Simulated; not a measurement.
# InSe (layers cut from the bulk crystal): band gap by G0W0 on PBE

How far does one-shot GW move the PBE gap of InSe (layers cut from the bulk crystal)?

Method: PBE, then G0W0 on it, plane waves, PAW.

This is a report of a sequence of runs, with most program output left out.

In doubt: masses and optical values from hybrid runs of this build are listed as unsure (in some of the runs), which bears on the screening that GW takes from such a start.

**1. Set-up**

The cell holds 4 atoms: 2 Se and 2 In. Cell: a = 4.047 Å, b = 4.047 Å, c = 37.800 Å, α = 90.0°, β = 90.0°, γ = 120.0°. It derives from InSe. Vacuum lies along c.

As a file:

```cif
data_structure
_symmetry_space_group_name_H-M 'P 1'
_symmetry_Int_Tables_number 1
_cell_length_a 4.0473
_cell_length_b 4.0473
_cell_length_c 37.8000
_cell_angle_alpha 90.000
_cell_angle_beta 90.000
_cell_angle_gamma 120.000
_cell_volume 536.24
loop_
_atom_site_label
_atom_site_type_symbol
_atom_site_fract_x
_atom_site_fract_y
_atom_site_fract_z
_atom_site_occupancy
Se1 Se 0.33333 0.66667 0.42980 1
In2 In 0.66667 0.33333 0.46304 1
In3 In 0.66667 0.33333 0.53696 1
Se4 Se 0.33333 0.66667 0.57020 1
```

The start is a generated structure, not a measured one. At the settings of the band run the largest force is still 0.07 eV/Å. The default PAW set here is soft_2. Its files were made with PBE. The Coulomb interaction is cut off across the vacuum.

**2. Relaxation**

The structure is relaxed first.

This step: DFT, PBE-D3(BJ), plane waves, PAW.

Contents of input.yaml:

```yaml
crystal:
  lattice:
    - [4.0473293151, 0.0, 0.0]
    - [-2.0236646575, 3.5050900044, 0.0]
    - [0.0, 0.0, 37.8]
  atoms:
    - { symbol: Se, position: [0.33333333, 0.66666666, 0.4297975616] }
    - { symbol: In, position: [0.66666667, 0.33333334, 0.46304079] }
    - { symbol: In, position: [0.66666667, 0.33333334, 0.53695921] }
    - { symbol: Se, position: [0.33333333, 0.66666666, 0.5702024384] }
  periodic: [true, true, false]
kpoints:
  mp_grid: { grid: [6, 6, 1] }
hamiltonian:
  xc: pbe
  dispersion: d3bj
scf:
  occupations: { method: fermi_dirac, width: 0.02 }
relax:
  f_tol: 0.01
  max_steps: 100
  cell: {}
```

Run with:

```bash
dft run input.yaml --threads 3 --pin off --max-ram 92160MiB --backend cuda --events-out ev --progress --plain --runs-dir out --devices 1 --max-vram 13GiB  # rebuilt from the run's record
```

It took 20 s on 1 × NVIDIA H100 80GB HBM3 (shared by 6 runs) with 3 threads of AMD EPYC 7R13 (Zen 3), shared host; peak memory 1.1 GiB.

Relaxation path:

```tsv
step	energy less that of the first step (eV)	largest force component (eV/Å)	volume (Å³)
1	0.0000	0.1756	536.24
2	0.0055	0.2750	531.45
3	-0.0061	0.0126	532.96
4	-0.0062	0.0137	531.98
5	-0.0063	0.0015	531.23
6*	-0.0061	0.0015	531.23
```

Relaxation steps marked * repeat the geometry before them on a plane-wave basis chosen anew for their cell, so energy and pressure can jump there. Relaxation step 2 was tried and not accepted.

Forces are held to the 12 operations that the run works with; a distortion that breaks them can't arise in this run.

```tsv
cell as run	before	after	change
a (Å)	4.047	4.028	-0.5 %
b (Å)	4.047	4.028	-0.5 %
```

The atoms that moved most (Å, along periodic axes as changes of fractional coordinates times the final cell, across vacuum about the mean position):

```tsv
atom	dx	dy	dz	length
Se1	0.000	0.000	-0.038	0.038
Se4	0.000	0.000	0.038	0.038
```

Final coordinates:

```xyz
4
Lattice="4.0284 0.0000 0.0000 -2.0142 3.4887 0.0000 0.0000 0.0000 37.8000" Properties=species:S:1:pos:R:3
Se    0.0000    2.3258   16.2084
In    2.0142    1.1629   17.5028
In    2.0142    1.1629   20.2972
Se    0.0000    2.3258   21.5916
```

The program's warnings for this run: band table not solved further.

**3. Bands along the symmetry lines**

Levels along a band path and on the mesh show where this functional puts the band edges.

This step: DFT, PBE, plane waves, PAW.

The cell differs from the one that the last finished run ended in (c 37.800 → 34.000 Å).

Contents of input.yaml:

```yaml
crystal:
  lattice:
    - [4.0283608186, 0.0, 0.0]
    - [-2.0141804093, 3.4886628045, 0.0]
    - [0.0, 0.0, 34.0]
  atoms:
    - { symbol: Se, position: [0.3333333333, 0.6666666667, 0.4208345916] }
    - { symbol: In, position: [0.6666666667, 0.3333333333, 0.4589064024] }
    - { symbol: In, position: [0.6666666667, 0.3333333333, 0.5410935976] }
    - { symbol: Se, position: [0.3333333333, 0.6666666667, 0.5791654084] }
  periodic: [true, true, false]
kpoints:
  mp_grid: { grid: [6, 6, 1] }
  band_path:
    path:
      - [0, 0, 0]
      - [0.5, 0, 0]
      - [0.3333333333333, 0.3333333333333, 0]
      - [0, 0, 0]
    npoints: 10
hamiltonian:
  xc: pbe
scf:
  occupations: { method: fermi_dirac, width: 0.02 }
  n_extra_bands: 5
output:
  eigenvalues: true
  forces: true
  stress: true
  write_density: true
  write_potential: true
  elf: true
  volumetric_format: npy
```

Run time: 12 s. Hardware: 1 × NVIDIA H100 80GB HBM3 (shared by 6 runs) with 3 threads; peak memory 1.1 GiB.

Numbers from this step:

* filled bands: 29
* gap: 1.622 eV
* valence top at: k = (0.100, 0.100, 0.000)
* conduction bottom at: Γ
* least direct gap: 1.693 eV
* cell height: 34 Å
* thickness between outer atoms: 5.383 Å
* ionisation potential (top face): 5.987 eV
* electron affinity (top face): 4.365 eV

Over mesh and path the gap is 1.622 eV, from k = (0.100, 0.100, 0.000) to k = Γ. The least direct gap found is 1.693 eV, at k = Γ. On the 6×6×1 mesh alone the same run gives 1.625 eV, so that mesh misses an edge of PBE: 1.625 − 1.622 = +0.003 eV.

Electronic bands along the path, in eV, zero at the top of the highest nominally filled band:

```tsv
point	band 26	band 27	band 28	band 29	band 30	band 31	band 32	band 33
Γ	-0.45	-0.38	-0.38	-0.07	1.62	2.84	5.07	5.07
halfway	-1.71	-1.03	-0.89	-0.08	2.76	2.93	4.86	4.86
M	-1.53	-1.49	-1.31	-0.92	2.32	2.33	4.22	4.54
halfway	-2.16	-1.86	-1.33	-0.93	2.68	2.83	4.33	4.87
K	-2.73	-1.72	-1.26	-1.07	2.57	3.11	4.04	5.05
halfway	-1.65	-1.56	-1.34	-0.13	3.05	3.34	4.37	5.25
Γ	-0.45	-0.38	-0.38	-0.07	1.62	2.84	5.07	5.07
```

Electrostatic potential energy in the ca plane at fractional y = 0.333, with atoms of In within 0.2 Å of it. With pseudopotentials it is smooth inside the atoms' cores, unlike the true potential.

Values in eV, 6 rows by 16 columns, each cell a mean:
```
  0   0   0   0   0   0  -1  -4 -19 -15  -6 -22 -12  -2   0   0
  0   0   0   0   0   0  -1  -7 -41 -35 -14 -44 -28  -3   0   0
  0   0   0   0   0   0  -1  -6 -38 -31 -12 -42 -24  -2   0   0
  0   0   0   0   0   0  -1  -4 -12 -10  -4 -14  -8  -2   0   0
  0   0   0   0   0   0  -1  -5  -4  -3  -2  -3  -5  -4  -1   0
  0   0   0   0   0   0  -1  -5  -4  -3  -2  -4  -5  -4   0   0
```
Columns run along c (16.0 Å, from fractional 0.20 to 0.68 of the cell; values clipped at the 3rd and 97th percentile), rows up along a (4.0 Å). Atoms in or near the plane, at fractional coordinates: In at (0.46, 0.67), In at (0.54, 0.67).

Valence density in the ca plane at fractional y = 0.333, with atoms of In within 0.2 Å of it. It is the smooth field of the valence electrons, not physical close to the nuclei.

Ten steps, logarithmic in the rise over the least value, from '0' (0 e/Å³) to '9' (11 e/Å³), each cell a mean:
```
00000000000000000001122332211123322211000000
00000000000000000000123565322246653110000000
00000000000000000000125898532368974210000000
00000000000000000000126999633479985210000000
00000000000000000000125787532368874210000000
00000000000000000000123555322245542110000000
00000000000000000001122222111122222211000000
00000000000000000011222211000011122221000000
00000000000000000012222110000001122221100000
00000000000000000012222110000001122221100000
00000000000000000011222211100011122221000000
```
Columns run along c (16.0 Å, from fractional 0.20 to 0.68 of the cell), rows up along a (4.0 Å). Atoms in or near the plane, at fractional coordinates: In at (0.46, 0.67), In at (0.54, 0.67).

**4. One-shot GW**

G0W0 replaces the xc potential by a self-energy built once from the orbitals of the start. Levels are corrected in the window of bands that the input names, at points of the mesh.

This step: G0W0 on PBE, plane waves, PAW.

input.yaml, the sections that differ from step 3:

```yaml
kpoints:
  mp_grid: { grid: [6, 6, 1] }
scf:
  occupations: { method: fixed }
  convergence: { dr2_threshold: 1.0e-10 }
gw:
  n_empty_bands: 776
  ecut_chi: 80.0
  qp_bands: [v2, c2]
  qp_kpoints: band_edges
  screening: { model: contour_deformation }
# crystal, hamiltonian: as in step 3
# output: removed
```

Wall time 35 s (1 × NVIDIA H100 80GB HBM3 (shared by 6 runs) with 3 threads); peak memory 2.9 GiB.

This step gave:

| Quantity | Value |
| --- | --- |
| bands summed | 805 |
| plane waves in the screening matrix | 727 |
| q-points in the mesh | 36 |
| G0W0 gap over the corrected points | 2.832 eV |
| k of the valence top | 0, 0.1667, 0 |
| k of the conduction bottom | 0, 0, 0 |
| starting gap on the mesh | 1.625 eV |
| Z at the valence top | 0.7435 |
| Z at the conduction bottom | 0.7723 |
| least direct G0W0 gap over the corrected points | 2.899 eV |

Over 6 of 7 irreducible mesh points the G0W0 gap is 2.832 eV, from k = (0.000, 0.167, 0.000) to k = Γ. The PBE gap of this run on the mesh is 1.625 eV. The two states that bound the G0W0 gap lie that far apart at the start, so the correction of the gap is 2.832 − 1.625 = +1.207 eV.

Labels follow the order of the start: v1 is the top filled band, c1 the lowest empty one; levels that stay degenerate share a row, the window can cut a multiplet, doubted levels are not marked in this list, bands outside the window were not corrected, and the list may be a part of the corrected levels. The levels before and after the correction (eV, zero at the valence-band top of each column):

```tsv
	conduction bottom	valence top
Kohn-Sham	1.62	0.00
G0W0	2.83	0.00
```

```tsv
	level	occupation	energy (eV)
Kohn-Sham	Γ v2	2	-0.375
Kohn-Sham	Γ v1	2	-0.069
Kohn-Sham	Γ c1	0	1.625
Kohn-Sham	Γ c2	0	2.842
Kohn-Sham	(0 0.167 0) v2	2	-0.646
Kohn-Sham	(0 0.167 0) v1	2	0.000
Kohn-Sham	(0 0.167 0) c1	0	2.539
Kohn-Sham	(0 0.167 0) c2	0	3.507
G0W0	Γ v2	2	-0.311
G0W0	Γ v1	2	-0.067
G0W0	Γ c1	0	2.832
G0W0	Γ c2	0	4.077
G0W0	(0 0.167 0) v2	2	-0.607
G0W0	(0 0.167 0) v1	2	0.000
G0W0	(0 0.167 0) c1	0	3.840
G0W0	(0 0.167 0) c2	0	4.709
```

The parts of the quasiparticle energy for the two states that bound the G0W0 gap, in eV on the run's own scale (QP = start + Σx + Σc − Vxc, with Σc at the quasiparticle energy):

```tsv
edge	k	band	start	Σx	Σc	Vxc	Z	QP
valence top	(0.000, 0.167, 0.000)	29	−5.990	−15.553	1.243	−13.582	0.744	−6.718
conduction bottom	Γ	30	−4.365	−9.905	−2.859	−13.243	0.772	−3.886
```

**5. Spin-orbit coupling**

This run has two-component orbitals with spin-orbit coupling.

This step: DFT, PBE with spin-orbit coupling, plane waves, PAW.

input.yaml, the sections that differ from step 4:

```yaml
kpoints:
  mp_grid: { grid: [6, 6, 1] }
  band_path:
    path:
      - [0, 0, 0]
      - [0.5, 0, 0]
      - [0.3333333333333, 0.3333333333333, 0]
      - [0, 0, 0]
    npoints: 10
scf:
  occupations: { method: fixed }
  n_extra_bands: 10
magnetization:
  noncollinear: true
  spin_orbit: true
output:
  eigenvalues: true
  forces: true
  stress: true
# crystal, hamiltonian: as in step 4
# gw: removed
```

Run time: 11 s. Hardware: 1 × NVIDIA H100 80GB HBM3 (shared by 6 runs) with 3 threads; peak memory 1.8 GiB; 12 s of CPU time.

Numbers from this step:

| Quantity | Value |
| --- | --- |
| filled bands | 58 |
| gap | 1.599 eV |
| valence top at | k = (0.067, 0.067, 0.000) |
| conduction bottom at | Γ |
| least direct gap | 1.634 eV |
| cell height | 34 Å |
| thickness between outer atoms | 5.383 Å |
| ionisation potential (top face) | 5.955 eV |
| electron affinity (top face) | 4.357 eV |

Over mesh and path the gap is 1.599 eV, from k = (0.067, 0.067, 0.000) to k = Γ. The least direct gap found is 1.634 eV, at k = Γ. On the 6×6×1 mesh alone the same run gives 1.606 eV, so that mesh misses an edge of PBE+SOC: 1.606 − 1.599 = +0.007 eV. PBE+SOC against PBE: 1.599 − 1.622 = −0.023 eV. Mesh, set of files and cutoff are the same, but the valence top lies at another k point, so this need not be the shift of one pair of states.

**6. Side by side**

Each gap is the least one over the points named; times are wall times on shared hosts, not benchmarks. A G0W0 time includes the run's own self-consistent start. Rows marked * are further runs, not shown as steps, whose inputs differ from the G0W0 step on the same start in the columns given; solver thresholds can differ too.

```tsv
level	mesh	files, cutoff	bands summed, screening	points	gap (eV)	valence top	conduction bottom	least direct gap (eV)	time
PBE	6×6×1	soft_2 PAW, 420 eV	-	mesh and path	1.622	(0.100, 0.100, 0.000)	Γ	1.693	12 s
PBE+SOC	6×6×1	soft_2 PAW, 420 eV	-	mesh and path	1.599	(0.067, 0.067, 0.000)	Γ	1.634	11 s
G0W0@PBE*	6×6×1	soft_2 PAW, 420 eV	156, 24 eV	6 of 7 irreducible mesh points	2.835	(0.000, 0.167, 0.000)	Γ	2.939	15 s
G0W0@PBE*	6×6×1	soft_2 PAW, 420 eV	389, 48 eV	6 of 7 irreducible mesh points	2.818	(0.000, 0.167, 0.000)	Γ	2.898	31 s
G0W0@PBE	6×6×1	soft_2 PAW, 420 eV	805, 80 eV	6 of 7 irreducible mesh points	2.832	(0.000, 0.167, 0.000)	Γ	2.899	35 s
G0W0@PBE*	6×6×1	soft_2 PAW, 420 eV	1455, 120 eV	6 of 7 irreducible mesh points	2.826	(0.000, 0.167, 0.000)	Γ	2.888	2 min
G0W0@PBE*	9×9×1	soft_2 PAW, 420 eV	389, 48 eV	10 of 12 irreducible mesh points	2.874	(0.111, 0.111, 0.000)	Γ	2.960	90 s
G0W0@PBE*	3×3×1	soft_2 PAW, 420 eV	389, 48 eV	2 of 3 irreducible mesh points	2.290	Γ	Γ	2.290	17 s
```

**7. Summary of results**

```json
{
  "PBE gap over mesh and path": "1.622 eV, from k = (0.100, 0.100, 0.000) to k = Γ",
  "G0W0@PBE gap over 6 of 7 irreducible mesh points": "2.832 eV, from k = (0.000, 0.167, 0.000) to k = Γ",
  "PBE+SOC gap over mesh and path": "1.599 eV",
  "GW settings": "6×6×1 mesh, 776 empty bands, screening to 80 eV",
  "known limits": "finite bands, screening cutoff and k mesh; no spin-orbit coupling in G0W0; d shells not analysed; screening cutoff under 40 eV in some runs"
}
```

What this shows: Over 6 of 7 irreducible mesh points the G0W0 gap is 2.832 eV, from k = (0.000, 0.167, 0.000) to k = Γ. The PBE gap of this run on the mesh is 1.625 eV. The two states that bound the G0W0 gap lie that far apart at the start, so the correction of the gap is 2.832 − 1.625 = +1.207 eV. The valence state moves by −6.718 − (−5.990) = −0.728 eV and the conduction state by −3.886 − (−4.365) = +0.479 eV, on the run's own scale; with 156 bands the edge states move by −0.229 and +0.981 eV, so the split between the edges depends on the bands and cutoff. Over mesh and path, PBE puts the valence top at k = (0.100, 0.100, 0.000), where no G0W0 correction was computed. The G0W0 gap over the whole zone is therefore not known from this run; at its settings it can only be equal to or under the 2.832 eV found, and no correction is carried over from another point. For the start itself the gap is 1.622 eV over mesh and path and 1.625 eV on the mesh of the G0W0 run. From 156 bands and 24 eV to 1455 bands and 120 eV the gap moves by 2.826 − 2.835 = −0.009 eV (rung by rung 2.835, 2.818, 2.832, 2.826 eV); bands and screening cutoff rise together, so their parts are not told apart. The gap turns back along the series (2.835, 2.818, 2.832, 2.826 eV), so no line is drawn and the limit is not known. With the 9×9×1 mesh in place of the 6×6×1 mesh and all else as in the G0W0@PBE row with 389 bands, the gap differs by 2.874 − 2.818 = +0.056 eV, and that of the start by 1.628 − 1.625 = +0.003 eV; an edge lies at another k point, so this need not be the shift of one pair of states. With the 3×3×1 mesh in place of the 6×6×1 mesh and all else as in the G0W0@PBE row with 389 bands, the gap differs by 2.290 − 2.818 = −0.528 eV, and that of the start by 1.686 − 1.625 = +0.061 eV; an edge lies at another k point, so this need not be the shift of one pair of states. G0W0 on other starts in this series, not shown as steps and not all at these settings: 3.312 eV on HSE06 (6×6×1, soft_2 PAW, 389 bands, 48 eV). PBE+SOC against PBE: 1.599 − 1.622 = −0.023 eV. Mesh, set of files and cutoff are the same, but the valence top lies at another k point, so this need not be the shift of one pair of states. What spin-orbit coupling does to the G0W0 levels was not computed, so no sum with the G0W0 gap is formed. The G0W0 runs are scalar-relativistic. One-shot GW is known to converge slowly in bands for compounds with shallow d shells. The cell holds In; the filling of the d shell and its place against the gap were not analysed here. G0W0 is shown with one set of atomic data (soft_2 PAW), so the error from the files is not known here. A screening cutoff under 40 eV is crude: G0W0@PBE with 156 bands at 24 eV.

[Paths, hosts, dates, memory and timing lines, banners, echoed tables and standing remarks are left out of the program output.]

[Logs are printed without paths, hosts, clocks, repeated set-up lines and the standing remarks that a program may print on its own settings, such as how far it seeks lower states.]

[Runs of the session that timed out or met a known fault of the program may be left out.]

[Cells called generated may have been cut or substituted from an entry of the Crystallography Open Database or the Materials Project.]

[Hosts, paths, dates, database ids (printed as entryN), source tags and the programs' standing remarks are cut or masked in the printed files.]
